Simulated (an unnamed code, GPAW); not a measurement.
## Accuracy in the optics of SiO2 (model structure)

Settings are changed, step by step, from a base run on SiO2 (model structure). The cell was made here by substitution or stacking, whether or not such a phase is known. The cell is first relaxed with the unnamed code.

Program: GPAW 26.7.0. Level of theory: DFT, LDA, plane-wave PAW (GPAW data sets), scalar-relativistic, RPA, optical limit. Results are calculated unless marked as measured.

### Step 1. The starting structure

The cell holds 3 atoms: 1 Si and 2 O. Cell: a = 2.933 Å, b = 2.933 Å, c = 27.484 Å, α = 90.0°, β = 90.0°, γ = 60.0°. All Sn replaced by Si in a single layer of SnO2. Vacuum lies along c. The height across the vacuum is the one that the program set for its solve, not the one typed.

### Step 2. Relaxation

The structure was built or cut out here, so it is relaxed before any spectrum is computed.

This step: DFT, LDA, plane-wave PAW, default files, scalar-relativistic, relaxation (unnamed code).

Input file input.yaml:

```yaml
crystal:
  lattice:
    - [2.9334426419, 0.0, 0.0]
    - [1.4667213209, 2.5404358484, 0.0]
    - [0.0, 0.0, 18.03074667]
  atoms:
    - { symbol: Si, position: [0.3333333333, 0.3333333333, 0.5] }
    - { symbol: O, position: [0.0, 0.0, 0.44892309] }
    - { symbol: O, position: [0.6666666667, 0.6666666667, 0.55107691] }
  periodic: [true, true, false]
kpoints:
  mp_grid: { grid: [9, 9, 1] }
scf:
  occupations: { method: fermi_dirac, width: 0.05 }
hamiltonian:
  xc: lda
output:
  forces: true
  stress: true
relax:
  f_tol: 0.02
  max_steps: 50
  cell: {}
```

Command:

```console
$ dft run input.yaml --threads 1 --pin off --max-ram 4096MiB --backend cpu --events-out ev --progress --plain --runs-dir out
```

Numbers of over 12 decimals in the logs are rounded to 6 here.

Output:

```text
[...]
F+E_penalty+E_count = -1722.02626235 eV   max|allowed force component| = 5.889e-5 eV/Å   (the final SCF, on the basis selected at the relaxed cell)
  cell:  # Å, volume = 168.4438 Å³
    - [2.660257, 2.617909351471589e-11, 0]
    - [1.330129, 2.303850, 0]
    - [0, 0, 27.483819]
  atoms:
    - { symbol: Si, position: [0.333333, 0.333333, 0.328025] }
    - { symbol: O, position: [3.34785299205236e-19, 1.4761587266098667e-19, 0.295253] }
    - { symbol: O, position: [0.666667, 0.666667, 0.360796] }
[key lines of the parts left out:]
SCF converged after 5 iterations
Free energy (F): -1722.026262 eV
Fermi energy:    -5.671883 eV
P = ½ c Tr σ = -0.0095 N/m
```

Run time: 14 s. Hardware: 1 thread of Arm Neoverse V2, shared host; peak memory 0.34 GiB.

With the open boundary the program solves in a cell lengthened to 27.5 Å along the normal; volumes below are of that cell.

The steps of the relaxation:

```
step  energy less that of the first step (eV)  largest force component (eV/Å)  volume (Å³)
   1                                   0.0000                          1.8827       204.82
   2                                  -0.7526                          1.8892       184.98
   3                                  -1.0284                          1.9151       166.48
   4                                  -1.1390                          0.3493       169.85
   5                                  -1.1450                          0.0367       169.00
   6                                  -1.1450                          0.0012       168.98
  7*                                  -1.1309                          0.0091       168.98
   8                                  -1.1319                          0.0017       168.33
   9                                  -1.1318                          0.0004       168.44
 10*                                  -1.1311                          0.0001       168.44
```

Relaxation steps marked * repeat the geometry before them on a plane-wave basis chosen anew for their cell, so energy and pressure can jump there.

Forces are held to the 12 operations that the run works with; a distortion that breaks them can't arise in this run.

```
cell as run  before  after  change
      a (Å)   2.933  2.660  -9.3 %
      b (Å)   2.933  2.660  -9.3 %
```

The atoms that moved most (Å, along periodic axes as changes of fractional coordinates times the final cell, across vacuum about the mean position):

```
atom     dx     dy      dz  length
  O3  0.000  0.000  -0.020   0.020
  O2  0.000  0.000   0.020   0.020
```

The relaxed structure:

```xyz
3
Lattice="2.6603 0.0000 0.0000 1.3301 2.3039 0.0000 0.0000 0.0000 27.4838" Properties=species:S:1:pos:R:3
Si    1.3301    0.7680    9.0154
O     0.0000    0.0000    8.1147
O     2.6603    1.5359    9.9161
```

The relaxation ends with a largest force component of 5.9e-5 eV/Å.

### Step 3. Ground state

The self-consistent density comes first; it also tells whether there is a gap, which decides the occupations and the need for a Drude term.

This step: DFT, LDA, plane-wave PAW (GPAW data sets), scalar-relativistic, ground state (GPAW 26.7.0).

The cell differs from the one that the last finished run ended in (c 27.484 → 18.031 Å).

Input file gs.py:

```python
from ase import Atoms
from ase.dft.bandgap import bandgap
from gpaw import GPAW, PW, FermiDirac

atoms = Atoms(['Si', 'O', 'O'],
              cell=[[2.660257379420, 0.000000000000, 0.000000000000],
                    [1.330128689710, 2.303850471183, 0.000000000000],
                    [0.000000000000, 0.000000000000, 18.030746670000]],
              scaled_positions=[[0.333333333333, 0.333333333333, 0.500000000000],
                                [0.000000000000, 0.000000000000, 0.450047095900],
                                [0.666666666667, 0.666666666667, 0.549952904100]],
              pbc=[True, True, False])
atoms.calc = GPAW(mode=PW(500), xc='LDA', kpts={'size': (10, 10, 1), 'gamma': True},
                  occupations=FermiDirac(0.05), maxiter=150, txt='gs.txt')
print('energy (eV)', atoms.get_potential_energy())
print('Fermi level (eV)', atoms.calc.get_fermi_level())
print('valence electrons', atoms.calc.get_number_of_electrons())
print('gap (eV)', bandgap(atoms.calc, output=None)[0])
print('direct gap (eV)', bandgap(atoms.calc, direct=True, output=None)[0])
atoms.calc.write('gs.gpw')
```

Command:

```console
$ OMP_NUM_THREADS=1 python gs.py
```

Output:

```text
__  _  _
 | _ |_)|_||  |
 |__||  | ||/\| - 26.7.0

Versions:
  Python: 3.12.14
  ASE:    3.29.0
  Numpy:  2.5.5
  Scipy:  1.18.1
  Libxc:  7.0.0

Input parameters:
  mode=PW(ecut=500.0),
  kpts=MonkhorstPack(size=(10, 10, 1), gamma=True),
  maxiter=150,
  occupations=Occupations(name='fermi-dirac', width=0.05, fixmagmom=False),
  xc=XC(name='LDA')

Diagonalizing LCAO Hamiltonian
Converting LCAO to pw mode

[...]
|         10 |         3.158 |     0.000 |
|         11 |         3.197 |     0.000 |

Gap: 7.093 eV
Transition (v -> c):
  (s=0, k=4, n=7, [0.30, 0.20, 0.00]) -> (s=0, k=0, n=8, [0.00, 0.00, 0.00])
Direct/indirect transitions are different
Direct gap: 7.720 eV
Transition at: (s=0, k=0, n=7, [0.00, 0.00, 0.00])
vacuum-level: 3.407  # V

--- standard output ---
energy (eV) -24.709772
Fermi level (eV) -4.005790
valence electrons 16.0
gap (eV) 7.093040
direct gap (eV) 7.720477
[key lines of the parts left out:]
Converged in 9 steps
Free energy:     -24.709772
dipole moment: (-12.897220, -7.446214, -0.000005)  # |e|*Ang
```

Read-outs, printed or worked out from the files:

```
energy                 : -24.71 eV
Fermi energy           : -4.006 eV
gap on the k-mesh      : 7.093 eV
direct gap on the mesh : 7.720 eV
electrons              : 16
```

There is a gap, 7.09 eV on this mesh (points off the mesh can give less), so no carriers' term is needed.

### Step 4. Bands for the response

The response needs many more empty bands than the density does.

This step: DFT, LDA, plane-wave PAW (GPAW data sets), scalar-relativistic, bands at fixed density (GPAW 26.7.0).

Input file nscf.py:

```python
from ase.dft.bandgap import bandgap
from gpaw import GPAW, FermiDirac

calc = GPAW('gs.gpw').fixed_density(kpts={'size': (30, 30, 1), 'gamma': True}, nbands=41, convergence={'bands': 35},
                                    occupations=FermiDirac(0.001), txt='nscf.txt')
print('gap (eV)', bandgap(calc, output=None)[0])
print('direct gap (eV)', bandgap(calc, direct=True, output=None)[0])
print('top band over the Fermi level (eV)', min(calc.get_eigenvalues(kpt=k)[34] for k in range(len(calc.get_ibz_k_points()))) - calc.get_fermi_level())
calc.write('full.gpw', mode='all')
```

Command:

```console
$ OMP_NUM_THREADS=1 python nscf.py
```

Output:

```text
Diagonalizing LCAO Hamiltonian
Converting LCAO to pw mode
convergence criteria:
- Maximum integral of absolute [eigenst]ate change: 4e-08 eV^2 / valence electron
maximum number of iterations: 150

SCF iterations
|iter     |      energy | eigst |  dens |
|iter:   1||             | +3.50 |       |
|iter:   2||             | +2.10 |       |
|iter:   3||             | +0.90 |       |
[...]
|iter:  14||             | -6.64 |       |
|iter:  15||             | -7.17 |       |
|iter:  16||             | -7.64c|       |
SCF steps: 16
  __  _  _
 | _ |_)|_||  |
 |__||  | ||/\| - 26.7.0

Versions:
  Python: 3.12.14
  ASE:    3.29.0
  Numpy:  2.5.5
  Scipy:  1.18.1
  Libxc:  7.0.0

Input parameters:
  mode=PW(ecut=500.0),
  convergence={'bands': 35},
  gpts=array([14, 14, 96]),
  kpts=MonkhorstPack(size=(30, 30, 1), gamma=True),
  maxiter=150,
  nbands=41,
  occupations=Occupations(name='fermi-dirac', width=0.001, fixmagmom=False),
  parallel={},
  xc=XC(name='LDA')

--- standard output ---
gap (eV) 7.072485
direct gap (eV) 7.720477
top band over the Fermi level (eV) 22.319660
```

This step gave:

| Item | Value |
| --- | --- |
| gap on the k-mesh | 7.072 eV |

### Step 5. Dielectric function, RPA

Transitions between filled and empty bands, summed over the zone, give the optical response, so mesh, band count and broadening shape it.

The induced potential is part of this response.

This step: DFT, LDA, plane-wave PAW (GPAW data sets), scalar-relativistic, RPA, optical limit (GPAW 26.7.0).

Input file df.py:

```python
from gpaw.response.df import DielectricFunction

df = DielectricFunction('full.gpw', frequencies={'type': 'nonlinear', 'domega0': 0.03, 'omega2': 8},
                        ecut=30,
                        eta=0.05,
                        nbands=35,
                        truncation='2D',
                        txt='df.txt')
for direction in ['x', 'z']:
    df.get_polarizability(xc='RPA', direction=direction, filename=f'df_{direction}.csv')
```

Command:

```console
$ OMP_NUM_THREADS=1 python df.py
```

Output:

```text
Using integrator: PointIntegrator
NonLinearFrequencyDescriptor(from 0.000 to 55.685 eV, 479 points)
Nonperiodic BCs:  [False False  True]
Using integrator: PointIntegrator
NonLinearFrequencyDescriptor(from 0.000 to 55.685 eV, 479 points)
Nonperiodic BCs:  [False False  True]

Calculating chi0 body with:
    Ground state adapter containing:
    Number of spins: 1
    Number of kpoints: 900
    Number of irreducible kpoints: 91
    Number of completely occupied states: 8
    Number of partially occupied states: 8

    Linear response parametrization:
    q_c: [0.0, 0.0, 0.0]
[...]
Calculating chi0 optical extensions with:
    Ground state adapter containing:
    Number of spins: 1
    Number of kpoints: 900
    Number of irreducible kpoints: 91
    Number of completely occupied states: 8
    Number of partially occupied states: 8

    Linear response parametrization:
    Number of frequency points: 479
    Planewave cutoff: 30.0
    Number of bands: 35
    Number of planewaves: 35
    Broadening (eta): 0.05
Integrating chi0 head and wings.

Symmetries of q_c:
    Direct symmetries (Uq -> q): 6
    Indirect symmetries (TUq -> q): 6
In total 12 allowed symmetries.

91 groups of equivalent kpoints. 89.888889% reduction.

Integral kind: spectral function wings
```

Numbers from this step:

```
static polarisability along x : 0.7828 Å
```

The absorbance of the free sheet, E ∥ x has structure finer than the step of the table below, so its rows give means over 1 eV, whole bins alone (the curve runs from 0 to 19.9 eV). Peaks (eV: height): 12.3: 20.7, 13.3: 16.3, 14.8: 14.6, 16.3: 17.0.

Sum at mesh points, not converged in k; values under the direct gap are tails of Lorentzian lines. Table of absorbance of the free sheet, E ∥ x by photon energy; means over each step:

```
photon energy (eV)  absorbance of the free sheet, E ∥ x (%)
                 2                                  0.00131
                 3                                  0.00315
                 4                                  0.00634
                 5                                   0.0119
                 6                                   0.0230
                 7                                   0.0570
                 8                                     1.51
                 9                                     2.99
                10                                     4.73
                11                                     6.99
                12                                     15.6
                13                                     13.9
                14                                     11.1
                15                                     12.3
                16                                     14.0
                17                                     13.5
                18                                     10.6
                19                                     8.21
```

### Step 6. Broadening, 0.02 eV

The broadening is typed; it stands in for lifetimes and for the finite mesh, and it sets peak heights.

Input file df.py:

```python
from gpaw.response.df import DielectricFunction

df = DielectricFunction('full.gpw', frequencies={'type': 'nonlinear', 'domega0': 0.03, 'omega2': 8},
                        ecut=30,
                        eta=0.02,
                        nbands=35,
                        truncation='2D',
                        txt='df.txt')
for direction in ['x']:
    df.get_polarizability(xc='RPA', direction=direction, filename=f'df_{direction}.csv')
```

Command:

```console
$ OMP_NUM_THREADS=1 python df.py
```

Output:

```text
Using integrator: PointIntegrator
NonLinearFrequencyDescriptor(from 0.000 to 55.685 eV, 479 points)
Nonperiodic BCs:  [False False  True]
Using integrator: PointIntegrator
NonLinearFrequencyDescriptor(from 0.000 to 55.685 eV, 479 points)
Nonperiodic BCs:  [False False  True]

Calculating chi0 body with:
    Ground state adapter containing:
    Number of spins: 1
    Number of kpoints: 900
    Number of irreducible kpoints: 91
    Number of completely occupied states: 8
    Number of partially occupied states: 8

    Linear response parametrization:
    q_c: [0.0, 0.0, 0.0]
[...]
Calculating chi0 optical extensions with:
    Ground state adapter containing:
    Number of spins: 1
    Number of kpoints: 900
    Number of irreducible kpoints: 91
    Number of completely occupied states: 8
    Number of partially occupied states: 8

    Linear response parametrization:
    Number of frequency points: 479
    Planewave cutoff: 30.0
    Number of bands: 35
    Number of planewaves: 35
    Broadening (eta): 0.02
Integrating chi0 head and wings.

Symmetries of q_c:
    Direct symmetries (Uq -> q): 6
    Indirect symmetries (TUq -> q): 6
In total 12 allowed symmetries.

91 groups of equivalent kpoints. 89.888889% reduction.

Integral kind: spectral function wings
```

The absorbance of the free sheet has structure finer than the step of the table below, so its rows give means over 0.5 eV, whole bins alone (the curve runs from 0 to 19.9 eV). Peaks (eV: height): base run 12.26: 20.7, 13.34: 16.3, 14.77: 14.6, 16.34: 17.0; broadening, 0.02 eV 8.83: 4.89, 9.22: 5.94, 9.62: 6.28, 12.26: 22.1, 13.34: 18.9, 14.77: 15.2, 16.34: 17.7.

The runs together. Table of absorbance of the free sheet by photon energy; means over each step:

```
photon energy (eV)  base run (%)  broadening, 0.02 eV (%)
               2.5       0.00207                   8.3e-4
               3.0       0.00311                  0.00125
               3.5       0.00448                  0.00179
               4.0       0.00627                  0.00251
               4.5       0.00862                  0.00345
               5.0        0.0118                  0.00471
               5.5        0.0162                  0.00647
               6.0        0.0226                  0.00904
               6.5        0.0329                   0.0132
               7.0        0.0528                   0.0211
               7.5         0.124                   0.0518
               8.0          1.63                     1.66
               8.5          2.36                     2.26
               9.0          2.98                     3.02
               9.5          4.27                     4.29
              10.0          4.89                     4.93
              10.5          4.81                     4.65
              11.0          7.12                     7.10
              11.5          9.76                     9.65
              12.0          16.1                     16.4
              12.5          18.1                     18.4
              13.0          12.6                     12.2
              13.5          11.4                     11.5
              14.0          11.6                     11.7
              14.5          12.7                     12.7
              15.0          12.3                     12.4
              15.5          11.5                     11.4
              16.0          13.8                     13.8
              16.5          16.1                     16.4
              17.0          13.3                     13.3
              17.5          11.6                     11.7
              18.0          10.1                     10.0
              18.5          9.90                     9.98
              19.0          8.28                     8.29
              19.5          6.69                     6.60
```

The static polarisability stays at 0.783 Å.

### Step 7. Fewer bands

Transitions reach only as high as the empty bands summed, and the bands left out also lower the static response.

Edit df.py of step 6 so:

```diff
@@ -4,4 +4,4 @@
                         ecut=30,
-                        eta=0.02,
-                        nbands=35,
+                        eta=0.05,
+                        nbands=17,
                         truncation='2D',
```

Command:

```console
$ OMP_NUM_THREADS=1 python df.py
```

Output:

```text
Using integrator: PointIntegrator
NonLinearFrequencyDescriptor(from 0.000 to 39.674 eV, 434 points)
Nonperiodic BCs:  [False False  True]
Using integrator: PointIntegrator
NonLinearFrequencyDescriptor(from 0.000 to 39.674 eV, 434 points)
Nonperiodic BCs:  [False False  True]

Calculating chi0 body with:
    Ground state adapter containing:
    Number of spins: 1
    Number of kpoints: 900
    Number of irreducible kpoints: 91
    Number of completely occupied states: 8
    Number of partially occupied states: 8

    Linear response parametrization:
    q_c: [0.0, 0.0, 0.0]
[...]
Calculating chi0 optical extensions with:
    Ground state adapter containing:
    Number of spins: 1
    Number of kpoints: 900
    Number of irreducible kpoints: 91
    Number of completely occupied states: 8
    Number of partially occupied states: 8

    Linear response parametrization:
    Number of frequency points: 434
    Planewave cutoff: 30.0
    Number of bands: 17
    Number of planewaves: 35
    Broadening (eta): 0.05
Integrating chi0 head and wings.

Symmetries of q_c:
    Direct symmetries (Uq -> q): 6
    Indirect symmetries (TUq -> q): 6
In total 12 allowed symmetries.

91 groups of equivalent kpoints. 89.888889% reduction.

Integral kind: spectral function wings
```

Read-outs, printed or worked out from the files:

```
static polarisability along x : 0.6617 Å
```

The runs together. The absorbance of the free sheet by photon energy; read off at these points:

```
photon energy (eV)  base run (%)  fewer bands (%)
               0.0             0                0
               1.0        3.0e-4           2.8e-4
               2.0       0.00127          0.00119
               3.0       0.00310          0.00292
               4.0       0.00624          0.00591
               5.0        0.0117           0.0112
               6.0        0.0224           0.0216
               7.0        0.0516                -
               8.0          1.97                -
               8.8          3.57                -
               9.0          1.73                -
              10.0          4.70                -
              11.0          7.40                -
              12.0          15.6                -
              12.3          20.0                -
              13.0          10.3                -
              13.3          15.3                -
              14.0          12.3                -
              14.8          14.4                -
              15.0          11.7                -
              16.0          13.3                -
              16.3          16.6                -
              17.0          13.0                -
              18.0          9.28                -
              19.0          8.73                -
```

The static polarisability goes from 0.783 to 0.662 Å.

[end of part 1 of 2]

[Machine, clock and banner lines and Python warnings are left out of the logs.]

[Logs are printed without paths, hosts, clocks, repeated set-up lines and the standing remarks that a program may print on its own settings, such as how far it seeks lower states.]

[Hosts, paths, dates, database ids (printed as entryN), source tags and the programs' standing remarks are cut or masked in the printed files.]
